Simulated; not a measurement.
# C (Fd-3m): F_i (void), q = −1

One charge state (−1) of a interstitial in C (Fd-3m), run in a cell of 128 host atoms with 1 F put in.

Method: plane-wave PAW DFT, PBEsol; relaxation and single points of a defect supercell at fixed charge in a uniform background.

### 1. Starting point

The cell holds 129 atoms: 128 C and 1 F. Cell: a = 10.052 Å, b = 10.052 Å, c = 10.052 Å, α = 60.0°, β = 60.0°, γ = 60.0°. It derives from C (space group Fd-3m). Nearest the centre at fractional (0.188, 0.688, 0.688): F129 at 0.00 Å, C61 at 1.54 Å, C55 at 1.54 Å, C31 at 1.54 Å, C63 at 1.54 Å, C54 at 1.78 Å, C56 at 1.78 Å, C62 at 1.78 Å. The cell carries charge −1.

Screening for the image-charge correction: ε∞ = 5.87, ε0 = 5.87, from a response run on this crystal (DFPT, PBEsol) at that run's own cell.

The cell's shortest repeat is 10.1 Å.

### 2. Relaxation, PBEsol

Each atom starts 0.05 Å or so off its site in a random direction: a symmetric start keeps its symmetry, and would miss off-centre moves and Jahn–Teller distortions. Forces are taken at one point at (¼, ¼, ¼). The cell holds 1 electron more than the neutral one, with a uniform background that keeps it neutral on the whole.

qm1.relax/input.yaml

```yaml
crystal:
  lattice:
    - [0.0, 7.10752372, 7.10752372]
    - [7.10752372, 0.0, 7.10752372]
    - [7.10752372, 7.10752372, 0.0]
  atoms:
    - { symbol: C, position: [0.0, 0.0, 0.0] }
    - { symbol: C, position: [0.0625, 0.0625, 0.0625] }
[... 2 atom lines left out ...]
    - { symbol: C, position: [0.0, 0.0, 0.5] }
    - { symbol: C, position: [0.0625, 0.0625, 0.5625] }
    - { symbol: C, position: [0.0, 0.0, 0.75] }
[... 9 atom lines left out ...]
    - { symbol: C, position: [0.0, 0.5, 0.0] }
    - { symbol: C, position: [0.0625, 0.5625, 0.0625] }
[... 3 atom lines left out ...]
    - { symbol: C, position: [0.0625, 0.5625, 0.5625] }
    - { symbol: C, position: [0.0, 0.5, 0.75] }
    - { symbol: C, position: [0.0625, 0.5625, 0.8125] }
    - { symbol: C, position: [0.0, 0.75, 0.0] }
[... 3 atom lines left out ...]
    - { symbol: C, position: [0.0, 0.75, 0.5] }
    - { symbol: C, position: [0.0625, 0.8125, 0.5625] }
    - { symbol: C, position: [0.0, 0.75, 0.75] }
    - { symbol: C, position: [0.0625, 0.8125, 0.8125] }
[... 2 atom lines left out ...]
    - { symbol: C, position: [0.25, 0.0, 0.25] }
[... 1 atom line left out ...]
    - { symbol: C, position: [0.25, 0.0, 0.5] }
[... 1 atom line left out ...]
    - { symbol: C, position: [0.25, 0.0, 0.75] }
[... 1 atom line left out ...]
    - { symbol: C, position: [0.25, 0.25, 0.0] }
[... 5 atom lines left out ...]
    - { symbol: C, position: [0.25, 0.25, 0.75] }
    - { symbol: C, position: [0.3125, 0.3125, 0.8125] }
    - { symbol: C, position: [0.25, 0.5, 0.0] }
[... 3 atom lines left out ...]
    - { symbol: C, position: [0.25, 0.5, 0.5] }
    - { symbol: C, position: [0.3125, 0.5625, 0.5625] }
    - { symbol: C, position: [0.25, 0.5, 0.75] }
    - { symbol: C, position: [0.3125, 0.5625, 0.8125] }
    - { symbol: C, position: [0.25, 0.75, 0.0] }
[... 1 atom line left out ...]
    - { symbol: C, position: [0.25, 0.75, 0.25] }
    - { symbol: C, position: [0.3125, 0.8125, 0.3125] }
    - { symbol: C, position: [0.25, 0.75, 0.5] }
    - { symbol: C, position: [0.3125, 0.8125, 0.5625] }
    - { symbol: C, position: [0.25, 0.75, 0.75] }
    - { symbol: C, position: [0.3125, 0.8125, 0.8125] }
[... 14 atom lines left out ...]
    - { symbol: C, position: [0.5, 0.25, 0.75] }
[... 5 atom lines left out ...]
    - { symbol: C, position: [0.5, 0.5, 0.5] }
    - { symbol: C, position: [0.5625, 0.5625, 0.5625] }
    - { symbol: C, position: [0.5, 0.5, 0.75] }
[... 3 atom lines left out ...]
    - { symbol: C, position: [0.5, 0.75, 0.25] }
[... 1 atom line left out ...]
    - { symbol: C, position: [0.5, 0.75, 0.5] }
[... 1 atom line left out ...]
    - { symbol: C, position: [0.5, 0.75, 0.75] }
[... 6 atom lines left out ...]
    - { symbol: C, position: [0.8125, 0.0625, 0.5625] }
    - { symbol: C, position: [0.75, 0.0, 0.75] }
[... 10 atom lines left out ...]
    - { symbol: C, position: [0.8125, 0.5625, 0.0625] }
[... 6 atom lines left out ...]
    - { symbol: C, position: [0.75, 0.75, 0.0] }
[... 5 atom lines left out ...]
    - { symbol: C, position: [0.75, 0.75, 0.75] }
    - { symbol: C, position: [0.8125, 0.8125, 0.8125] }
    - { symbol: F, position: [0.1875, 0.6875, 0.6875] }
  host:
    repeats: [4, 4, 4]
    atoms:
      - { symbol: C, position: [0.0, 0.0, 0.0] }
      - { symbol: C, position: [0.25, 0.25, 0.25] }
total_charge: -1
basis:
  ecutwfc: 420
  xc_grid: 2
hamiltonian:
  xc: pbesol
  pseudopotentials: { kind: paw, paw: { folder: soft_1 }, xc_functional: pbe }
kpoints:
  mp_grid: { grid: [1, 1, 1], shift: [0.25, 0.25, 0.25] }
scf:
  occupations: { method: fixed }
  max_iter: 100
output:
  forces: true
  charged_corrections:
    epsilon: 5.87
    static_epsilon: 5.87
    defect_position: [0.1875, 0.6875, 0.6875]
relax:
  f_tol: 0.02
  max_steps: 80
  random_displacement: { amplitude: 0.05, seed: 8563 }
checkpoint:
  write: "../qm1.relax.run"
  compress: false
  write_wavefunctions: true
  write_every: 100000
```

Run with:

```console
$ dft run input.yaml --threads 4 --pin off --max-ram 7536MiB --backend cpu --events-out ev --progress --plain --runs-dir out
```

Numbers of over 12 decimals in the logs are rounded to 6 here.

Log:

```text
[... repeated set-up lines and file paths are left out, and long positions are rounded to six places ...]
Engine: dft, aarch64-unknown-linux-gnu
Pseudopotentials: kind: paw
Pseudopotential: C, paw, valence charge 4, recommended cutoff 420 eV (normal), soft_1/C.paw
Pseudopotential: F, paw, valence charge 7, recommended cutoff 420 eV (normal), soft_1/F.paw
Functional definition: PBEsol
  exchange = pbesol_x
  correlation = pbesol_c
Crystal: 129 atoms, lattice volume = 718.100 Å³
Basis set: ecut = 420 eV, 14163 PW (Γ), exchange–correlation on 144×144×144 points (8 copies of the dense FFT grid, shifted against one another)
Bands: 389, of which v1, the nominal top of the filled ones, is band 260 counted from 1 (259 counted from 0)
Symmetry: 1 space group operations
k-points: 1
Non-local potential: C, projectors of the file, l = 0: 2, l = 1: 2, l = 2: 1
Non-local potential: F, projectors of the file, l = 0: 2, l = 1: 2, l = 2: 1
PAW form: soft (Blöchl's): semilocal exchange-correlation on the pseudo side does not see the compensation charge
PAW frozen core: C, regenerated for the run's functional, and the local potential with it (the file was generated under x = pbe(κ = 0.804, μ = 0.219515), c = pbe(β = 0.066725))
PAW frozen core: F, regenerated for the run's functional, and the local potential with it (the file was generated under x = pbe(κ = 0.804, μ = 0.219515), c = pbe(β = 0.066725))
PAW one-centre angular grid: C, 110 points (default); XC on 64 Gauss nodes
PAW one-centre angular grid: F, 110 points (default); XC on 64 Gauss nodes
Initial density: superposition of atomic densities (chi_scale 0.1, normalization cell, long waves kept (reshape's long-wave potential 0.86 eV rms))
Initial wavefunctions: pseudopotential atomic-orbital guess
Functional: x = pbesol(κ = 0.804, μ = 0.123457), c = pbesol(β = 0.046)
SCF iter   1: F=—  HF=-32386.958629 eV  |F-HF|=—  |Δ(HF+E_count)|=         —  Δρ=2.00e-1  dr2=4.13e2  ethr=3.10e-3  ⟨swp⟩=4.0  Hψ=1319  notcnv=0  defer=123
preconditioner: auto → Resta (q_TF=auto, 2.585 Å⁻¹)  ε∞=4.4  [insulator: Δε(μ)=0.096 eV  Ē_g=17.187 eV  n_scr=180 (ndim 8)  ℏωp=31.6 eV  f_vac=0.000  ε∞_Penn≈4.4]
SCF iter   2: F=—  HF=-32360.400581 eV  |F-HF|=—  |Δ(HF+E_count)|=    2.66e1  Δρ=1.38e-1  dr2=9.89e1  ethr=3.10e-3  ⟨swp⟩=5.0  Hψ=1600  notcnv=0  defer=124
SCF iter   3: F=—  HF=-32334.593979 eV  |F-HF|=—  |Δ(HF+E_count)|=    2.58e1  Δρ=6.50e-2  dr2=2.42e1  ethr=3.10e-3  ⟨swp⟩=4.0  Hψ=694  notcnv=0  defer=124
SCF iter   4: F=—  HF=-32329.128539 eV  |F-HF|=—  |Δ(HF+E_count)|=    5.47e0  Δρ=4.06e-2  dr2=1.19e1  ethr=3.10e-3  ⟨swp⟩=4.0  Hψ=685  notcnv=0  defer=123
SCF iter   5: F=—  HF=-32327.106138 eV  |F-HF|=—  |Δ(HF+E_count)|=    2.02e0  Δρ=4.54e-3  dr2=4.16e-1  ethr=2.29e-3  ⟨swp⟩=4.0  Hψ=667  notcnv=0  defer=124
SCF iter   6: F=—  HF=-32327.035958 eV  |F-HF|=—  |Δ(HF+E_count)|=   7.02e-2  Δρ=1.61e-3  dr2=5.65e-2  ethr=8.01e-5  ⟨swp⟩=3.0  Hψ=450  notcnv=0  defer=127
SCF iter   7: F=—  HF=-32327.027980 eV  |F-HF|=—  |Δ(HF+E_count)|=   7.98e-3  Δρ=8.25e-4  dr2=8.76e-3  ethr=1.09e-5  ⟨swp⟩=3.0  Hψ=416  notcnv=0  defer=127
SCF iter   8: F=—  HF=-32327.025816 eV  |F-HF|=—  |Δ(HF+E_count)|=   2.16e-3  Δρ=2.79e-4  dr2=1.00e-3  ethr=1.68e-6  ⟨swp⟩=4.0  Hψ=701  notcnv=0  defer=127
SCF iter   9: F=—  HF=-32327.025634 eV  |F-HF|=—  |Δ(HF+E_count)|=   1.82e-4  Δρ=1.42e-4  dr2=1.93e-4  ethr=1.92e-7  ⟨swp⟩=3.0  Hψ=382  notcnv=0  defer=127
SCF iter  10: F=-32327.025584 eV  HF=-32327.025591 eV  |F-HF|=7.51e-6  |Δ(HF+E_count)|=   4.24e-5  Δρ=3.05e-5  dr2=8.20e-6  ethr=1.92e-9  ⟨swp⟩=3.0  Hψ=1191  notcnv=0
SCF 1 converged in 10 iterations: F = -32327.025584 eV  dr2 = 8.20e-6
  greatest PAW one-centre occupation: 0.969 electrons in one spin orbital (limit 2), on the F atom at site 128 (counted from 0), in its partial waves of l = 0
relax step   1: F+E_penalty+E_count = -32327.02558389 eV  Δ(F+E_penalty+E_count) = +0.000e0 eV  max|allowed force component| = 6.541e0 eV/Å  Δτ_max = 0.0000 Å  (10 SCF iters, dr2 threshold 1.00e-5 eV, accepted)
[... the SCF cycles and remarks between the steps are left out from here to the last step ...]
relax step   2: F+E_penalty+E_count = -32334.68516990 eV  Δ(F+E_penalty+E_count) = -7.660e0 eV  max|allowed force component| = 2.913e0 eV/Å  Δτ_max = 0.0969 Å  (6 SCF iters, dr2 threshold 1.00e-4 eV, accepted)
relax step   3: F+E_penalty+E_count = -32336.03048461 eV  Δ(F+E_penalty+E_count) = -1.345e0 eV  max|allowed force component| = 2.524e0 eV/Å  Δτ_max = 0.2000 Å  (6 SCF iters, dr2 threshold 1.00e-4 eV, accepted)
relax step   4: F+E_penalty+E_count = -32336.53443576 eV  Δ(F+E_penalty+E_count) = -5.040e-1 eV  max|allowed force component| = 3.329e-1 eV/Å  Δτ_max = 0.2000 Å  (6 SCF iters, dr2 threshold 1.00e-4 eV, accepted)
relax step   5: F+E_penalty+E_count = -32336.56767112 eV  Δ(F+E_penalty+E_count) = -3.324e-2 eV  max|allowed force component| = 8.238e-2 eV/Å  Δτ_max = 0.0385 Å  (5 SCF iters, dr2 threshold 6.93e-6 eV, accepted)
relax step   6: F+E_penalty+E_count = -32336.55238742 eV  Δ(F+E_penalty+E_count) = +1.528e-2 eV  max|allowed force component| = 2.375e-1 eV/Å  Δτ_max = 0.0205 Å  (6 SCF iters, dr2 threshold 4.24e-7 eV, rejected (line search))
relax step   7: F+E_penalty+E_count = -32336.56889304 eV  Δ(F+E_penalty+E_count) = -1.222e-3 eV  max|allowed force component| = 2.945e-2 eV/Å  Δτ_max = 0.0100 Å  (6 SCF iters, accepted)
SCF iter   1: F=—  HF=-32336.569759 eV  |F-HF|=—  |Δ(HF+E_count)|=         —  Δρ=1.65e-4  dr2=1.84e-4  ethr=2.07e-7  ⟨swp⟩=5.0  Hψ=782  notcnv=0  defer=125
SCF iter   2: F=—  HF=-32336.569722 eV  |F-HF|=—  |Δ(HF+E_count)|=   3.70e-5  Δρ=7.40e-5  dr2=2.92e-5  ethr=3.54e-8  ⟨swp⟩=2.0  Hψ=657  notcnv=0  defer=120
SCF iter   3: F=—  HF=-32336.568990 eV  |F-HF|=—  |Δ(HF+E_count)|=   7.32e-4  Δρ=1.27e-5  dr2=6.95e-7  ethr=5.61e-9  ⟨swp⟩=2.0  Hψ=529  notcnv=0  defer=120
SCF iter   4: F=-32336.568990 eV  HF=-32336.568990 eV  |F-HF|=2.33e-8  |Δ(HF+E_count)|=   1.76e-7  Δρ=3.32e-6  dr2=4.97e-8  ethr=1.92e-11  ⟨swp⟩=5.0  Hψ=1105  notcnv=0
SCF 8 converged in 4 iterations: F = -32336.568990 eV  dr2 = 4.97e-8
relax step   8: F+E_penalty+E_count = -32336.56898959 eV  Δ(F+E_penalty+E_count) = -9.656e-5 eV  max|allowed force component| = 1.267e-2 eV/Å  Δτ_max = 0.0026 Å  (4 SCF iters, accepted)
NSCF: frozen V_eff on 1 k-points
the band table was solved once a step of the walk had ended and its energy, with any forces and stress, was formed, with the checks that follow a solve (1803 applications of the Hamiltonian). They found nothing against the state; [...]
SCF converged after 4 iterations
Free energy (F): -32336.568990 eV
Harris-Foulkes:  -32336.568990 eV  (|F-HF|=2.33e-8)
Internal energy: -32336.568990 eV  (E = F + TS)
E sigma→0 (E₀):  -32336.568990 eV
Fermi energy:    14.427334 eV
--- Per-component energies (eV) ---
  E_band       = 2379.496548
  E_kinetic    = 11802.885924
  E_local      = -7625.729161  (includes V_loc(G=0)·N_el)
  E_nonlocal   = 3042.977524
  E_hartree    = 1947.599957
  E_xc         = -6173.256716
  E_vxc        = -7653.747679  (∫ρ·V_xc dr)
  E_paw        = -12504.501807  (= ΣΔE_a)
  E_vpaw       = -1082.097356  (= ΣTr[D̂ρ^β])
  E_aug_tail   = 0.003305  (compensation charges beyond the density's cutoff)
  E_ewald      = -22829.291321
  E_core_change = 2.743305  (= ΣΔE_core)
  E_smearing   = -0.000000  (= −TS)
  E_closure    = 0.000000  (closes the sum)
  E_deformation_potential = -21.933803  (in the stress; not in F)
  Σ components = -32336.568990   (vs F -32336.568990, Δ=0.00e0)
--- Forces (eV/Å), atoms counted from 1 ---
  atom   1  C     -0.00033420    -0.00014844     0.00083915
  atom   2  C     -0.00145167     0.00105257    -0.00135970
  [... 27 atoms left out ...]
  atom  30  C     -0.00669854    -0.00681572     0.00117690
  atom  31  C      0.00271975    -0.00048438    -0.00197277
  atom  32  C      0.00870999     0.00286290     0.00095193
  [... 21 atoms left out ...]
  atom  54  C      0.01165593    -0.00137182    -0.00156461
  atom  55  C     -0.00339534     0.00347614     0.00534122
  atom  56  C     -0.00393871    -0.00963461     0.00168791
  [... 4 atoms left out ...]
  atom  61  C     -0.01016786    -0.00383049     0.00636012
  atom  62  C     -0.00225621     0.00177989    -0.00211439
  atom  63  C      0.00614638     0.01266727     0.00769393
  [... 65 atoms left out ...]
  atom 129  F     -0.00505532    -0.00398987    -0.00920559
  max |Σ_I F_I| component: 5.40e-5 eV/Å
--- Charged-cell corrections in eV (Makov–Payne, q = -1.000 e, ε = 5.870) ---
  F (periodic)     = -32336.568990  (uncorrected; the corrections below are reported, never added to it)
  E_corr1          = +0.395605  (monopole, q²α_M/2εL)
  F Makov-Payne    = -32336.173385  (F + E_corr1; no measured alignment; for a localised charge, not one spread in a band: unchecked)
  no potential alignment in this run, which stands beside a crystal: run the host's input off dft write-host-input, and read the two finished runs by dft place-levels (neither reads a slab, a wire or a sheet, whose cell leaves a vacuum)
--- Band table (eV) ---
  k-point 0: bands = ["-12.2463", "-7.9701", "-7.1223", "-6.5952", [... 381 left out ...] "24.5359", "24.5559", "24.5698", "24.5698"]
--- Relaxed structure (8 steps of the walk, 7 accepted, 0 SCFs on fresh bases) ---
  F+E_penalty+E_count = -32336.56898959 eV   max|allowed force component| = 1.267e-2 eV/Å
  atoms:
    - { symbol: C, position: [-0.000269, 0.000699, 0.000315] }
    - { symbol: C, position: [0.062206, 0.063026, 0.062638] }
    [... 27 atoms left out ...]
    - { symbol: C, position: [0.054024, 0.821606, 0.554240] }
    - { symbol: C, position: [-0.015474, 0.755674, 0.755280] }
    - { symbol: C, position: [0.054081, 0.821158, 0.820753] }
    [... 21 atoms left out ...]
    - { symbol: C, position: [0.321102, 0.554511, 0.554146] }
    - { symbol: C, position: [0.255105, 0.484989, 0.755340] }
    - { symbol: C, position: [0.320642, 0.554569, 0.820870] }
    [... 4 atoms left out ...]
    - { symbol: C, position: [0.255092, 0.755702, 0.484687] }
    - { symbol: C, position: [0.320613, 0.821230, 0.554213] }
    - { symbol: C, position: [0.254477, 0.755085, 0.754673] }
    [... 65 atoms left out ...]
    - { symbol: F, position: [0.186923, 0.687184, 0.686886] }
```

The job ended after 2.1 min (4 threads of Arm Neoverse V1, shared host; peak memory 1.9 GiB; 7.8 min of CPU time).

Relaxation path:

| step | energy less that of the first step (eV) | largest force component (eV/Å) |
| --- | --- | --- |
| 1 | 0.0000 | 6.5410 |
| 2 | -7.6596 | 2.9134 |
| 3 | -9.0049 | 2.5238 |
| 4 | -9.5089 | 0.3329 |
| 5 | -9.5421 | 0.0824 |
| 6 | -9.5268 | 0.2375 |
| 7 | -9.5433 | 0.0295 |
| 8 | -9.5434 | 0.0127 |

Relaxation step 6 was tried and not accepted.

The atoms that moved most (Å, from the sites as typed, ahead of the random displacement, the mean shift of all atoms taken out):

| atom | dx | dy | dz | length |
| --- | --- | --- | --- | --- |
| C55 | -0.072 | 0.075 | -0.073 | 0.127 |
| C61 | -0.072 | -0.072 | 0.075 | 0.126 |
| C31 | 0.074 | -0.072 | -0.072 | 0.126 |
| C54 | -0.120 | 0.002 | 0.002 | 0.120 |
| C24 | 0.002 | 0.002 | -0.119 | 0.119 |
| C30 | 0.003 | -0.118 | 0.002 | 0.119 |
| C56 | 0.000 | 0.118 | -0.001 | 0.118 |
| C62 | 0.000 | -0.001 | 0.118 | 0.118 |

The largest force component ends at 0.0127 eV/Å, within the tolerance of 0.02 eV/Å. The energy fell by 9.54 eV, counted from the randomly displaced start.

Neighbours of F129 at the end:

| atom | distance (Å) |
| --- | --- |
| C55 | 1.660 |
| C61 | 1.660 |
| C31 | 1.661 |
| C63 | 1.668 |
| C54 | 1.886 |
| C24 | 1.887 |
| C30 | 1.887 |
| C56 | 1.903 |
| C62 | 1.903 |
| C32 | 1.904 |

(Part 1 of 2 ends here.)

[Logs are printed without paths, hosts, clocks, repeated set-up lines and the standing remarks that a program may print on its own settings, such as how far it seeks lower states.]

[Hosts, paths, dates, database ids (printed as entryN), source tags and the programs' standing remarks are cut or masked in the printed files.]

[A defect's name tells the site on which it was built; relaxed atoms can leave that site.]

[For some hosts the program warned that the k-mesh of the response run may be too coarse for force constants and the static dielectric constant; such warnings are not shown here.]
